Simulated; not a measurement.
# Molybdenum with current normal to (100): resistivity times mean free path, and the ballistic length, from the conductance per area

## What is wanted

In a narrow metal line, electrons scatter at walls and grain boundaries as well as from phonons. The product of resistivity and mean free path, $\rho\lambda$, measures how strongly a metal suffers from this, because it depends on the Fermi surface and not on the scattering rate. For short lines a second number is needed: the length at which the resistance of the bare channels equals that of the scattering inside the line. Both are worked out here for body-centred cubic molybdenum from its computed ballistic conductance.

## Model

A state with velocity $v_z>0$ carries a current $ev_z$ per length. The one-dimensional density of states, $1/(hv_z)$, cancels the velocity, so each open channel conducts $e^2/h$ per spin. A cross-section $A$ holds one transverse wavevector per $(2\pi)^2/A$, provided it is wide compared with the Fermi wavelength. The number of channels per spin is then

$$M=\frac{A\,S_\perp}{(2\pi)^2},$$

where $S_\perp$ is the projected area of the right-moving half of the Fermi surface.

With $g$ the density of states per volume, both spins included, and averages taken over the Fermi surface,

$$\frac{G}{A}=\frac{e^2g}{2}\langle|v_z|\rangle,\qquad \frac{1}{\rho\lambda}=e^2g\left\langle\frac{v_z^2}{|v|}\right\rangle .$$

The second expression assumes the same mean free path for all states. On a sphere the averages are $v/2$ and $v/3$, which gives

$$\rho\lambda=\frac{3}{4\,G/A}.$$

Molybdenum's Fermi surface is not a sphere: it has a jack-shaped electron piece, octahedral hole pieces and smaller hole ellipsoids. What matters, however, is only how its surface normals $\mathbf n$ are distributed. The density of states of a surface element is proportional to $1/|v|$, so the speed drops out of both averages. With a bar for the mean over surface area, and $\overline{n_z^2}=1/3$ by cubic symmetry,

$$\rho\lambda\,\frac{G}{A}=\frac{\overline{|n_z|}}{2\,\overline{n_z^2}}=\frac32\,\overline{|n_z|}.$$

The spherical relation is exact whenever $\overline{|n_z|}=1/2$. In a cubic metal this mean must lie between $1/3$ (a cube) and $1/\sqrt3$ (an octahedron). For this face the relation can therefore be at most about 50 % too high or 13 % too low.

For a line of length $L$ between wide reservoirs, the channel resistance and the diffusive resistance are added:

$$RA=\frac{A}{G}+\rho L,\qquad T=\frac{\lambda_b}{\lambda_b+L},\qquad \lambda_b=\frac{A/G}{\rho}.$$

Here $T$ is the transmitted share of the flux and $\lambda_b$ the backscattering length. On a sphere $\lambda_b=4\lambda/3$, but its definition needs no sphere.

| quantity | symbol | value | unit | origin |
| --- | --- | --- | --- | --- |
| open channels per spin in the cell's cross-section, zone and thermal mean at 300 K | $M$ | 1.621 | – | computed [1] |
| cross-section of the cell | $A$ | 9.903 | Å² | computed [1] |
| largest error estimate of the full conductance (mostly its k mesh) | $\delta_G$ | 4.5 | % | computed [1] |
| volume per atom in the ballistic calculation | $V_1$ | 15.58 | Å³ | from the cell |
| volume per atom in the calculation of the Fermi-surface integral | $V_2$ | 15.83 | Å³ | computed [2] |
| phonon-limited resistivity at 300 K | $\rho$ | 5.981 | µΩ cm | computed [2] |
| length of the line | $L$ | 30 | nm | chosen condition |
| side of its square section | $w$ | 5 | nm | chosen condition |

[1] Computed: unnamed code, plane-wave DFT, PBE, norm-conserving files; ballistic transport by layer matching (Landauer), zero bias.

[2] Computed: unnamed code, DFT PBE, scalar-relativistic, plane waves, PAW.

Constants: $G_0$ = 7.7481×10⁻⁵ S.

## Working

The conductance per area, with $1\ \text{Å}^2=10^{-20}\ \text{m}^2$, is

$$\frac{G}{A}=\frac{G_0M}{A}=\frac{7.7481\times10^{-5}\ \text{S}\times1.621}{9.903\times10^{-20}\ \text{m}^2}=1.268\times10^{15}\ \text{S/m}^2 .$$

The spherical relation then gives

$$\rho\lambda=\frac{0.75}{1.268\times10^{15}\ \text{S/m}^2}=5.915\times10^{-16}\ \Omega\,\text{m}^2 .$$

Dividing by the computed phonon-limited resistivity, with $1\ \mu\Omega\,\text{cm}=10^{-8}\ \Omega\,\text{m}$, gives the mean free path at 300 K:

$$\lambda=\frac{5.915\times10^{-16}\ \Omega\,\text{m}^2}{5.981\times10^{-8}\ \Omega\,\text{m}}=9.89\ \text{nm}.$$

The backscattering length is

$$\lambda_b=\frac{1}{1.268\times10^{15}\ \text{S/m}^2\times5.981\times10^{-8}\ \Omega\,\text{m}}=13.2\ \text{nm}.$$

For a line 30 nm long with a section 5 nm square and specular walls, the two parts of the resistance are

$$R_b=\frac{1}{1.268\times10^{15}\ \text{S/m}^2\times(5\times10^{-9}\ \text{m})^2}=31.5\ \Omega,$$

$$R_d=\frac{5.981\times10^{-8}\ \Omega\,\text{m}\times30\times10^{-9}\ \text{m}}{(5\times10^{-9}\ \text{m})^2}=71.8\ \Omega .$$

Their sum is 103.3 Ω. The transmitted share is

$$T=\frac{13.2}{13.2+30}=0.306,$$

which is also the ballistic share of the total resistance, as it must be.

| quantity | this estimate | held against | unit | estimate less reference |
| --- | --- | --- | --- | --- |
| product of resistivity and mean free path | 5.915 | 6.12 (a) | 10⁻¹⁶ Ω m² | −0.21 (−3.3 %) |

(a) Full calculation, as in [2].

## Answer and doubt

The reference is a direct integral of $v_z^2/|v|$ over the Fermi surface, also computed with PBE. It tests the conversion from conductance to $\rho\lambda$, not the PBE Fermi surface itself.

The estimate is 3.3 % low. About one percentage point of this follows from the smaller cell of the ballistic calculation: a Fermi surface that scales with the Brillouin zone has $S_\perp\propto V^{-2/3}$, hence $\rho\lambda\propto V^{2/3}$. The remainder is smaller than the 4.5 % error estimate of the conductance, so the two calculations agree. For this face, the spherical relation serves molybdenum well despite the shape of its Fermi surface.

The product is thus about $6\times10^{-16}\ \Omega\,\text{m}^2$, with a numerical doubt of some 5 %. The lengths are less certain, because they vary as $1/\rho$ and a computed phonon-limited resistivity can easily be wrong by 10 %.

A molybdenum line is mainly ballistic below about 13 nm and mainly diffusive above it. The change is gradual: at $L=\lambda_b$ half the flux is still turned back, and nine tenths is transmitted only when $L$ is below $\lambda_b/9$, between one and two nanometres.

These lengths hold for clean metal with smooth walls. Since $\lambda$ exceeds the 5 nm width of the example, diffuse walls would raise $R_d$ markedly and shorten the ballistic range, as would grain boundaries. The reservoirs also add a spreading resistance of about $\rho/(4a)$ on each side for a contact of radius $a$.

## What would do better

For $\rho\lambda$, the direct Fermi-surface integral on a denser mesh removes the spherical assumption altogether. Conductances averaged over all current directions would do the same, since the directional mean of $|\mathbf n\cdot\mathbf u|$, with $\mathbf u$ the current direction, is $1/2$ for every surface element. For the ballistic length, the most useful addition is a measured resistivity of the actual film, with its thickness and grain size known.

## Use in a design

If wall scattering adds to the bulk rate, $1/\lambda_\text{eff}=1/\lambda+c/w$, where $w$ is the width and $c$ is a number set by wall roughness and the shape of the section. Multiplying by $\rho\lambda$ gives

$$\rho_\text{eff}=\rho+c\,\frac{\rho\lambda}{w}.$$

The slope of measured resistivity against $1/w$ therefore yields $c$ once $\rho\lambda$ is known. As $c$ often varies by tens of per cent between processes, a 5 % error in $\rho\lambda$ is harmless here. It is too large for ranking two metals whose products differ by only a few per cent.

For the 30 nm line, a 10 % error in $\rho$ shifts the total resistance by about 7 %, which a first resistance budget can bear. Leaving out the ballistic part would remove three tenths of the total, which it cannot.

Wall times in the study that this comes from, which may hold more runs than are used here (PBE, Mo), on shared hosts:

| run | atoms | k-mesh | cutoff | q-mesh | dense mesh | hardware | wall time |
| --- | --- | --- | --- | --- | --- | --- | --- |
| cell relaxation | 1 | 14×14×14 | 420 eV | – | – | 4 threads of Arm Neoverse V1 | 2.1 s |
| DFPT phonons and electron-phonon coupling | 1 | 18×18×18 | 420 eV | 6×6×6 | 24×24×24 | 4 threads of Arm Neoverse V1 | 16 min |
| SCF and transmission | 2 | 13×13×13 | 1088.5 eV | – | – | 2 threads of Arm Neoverse N1 | 35 min |

[Starting structures of one or more of these runs were taken from the Crystallography Open Database.]
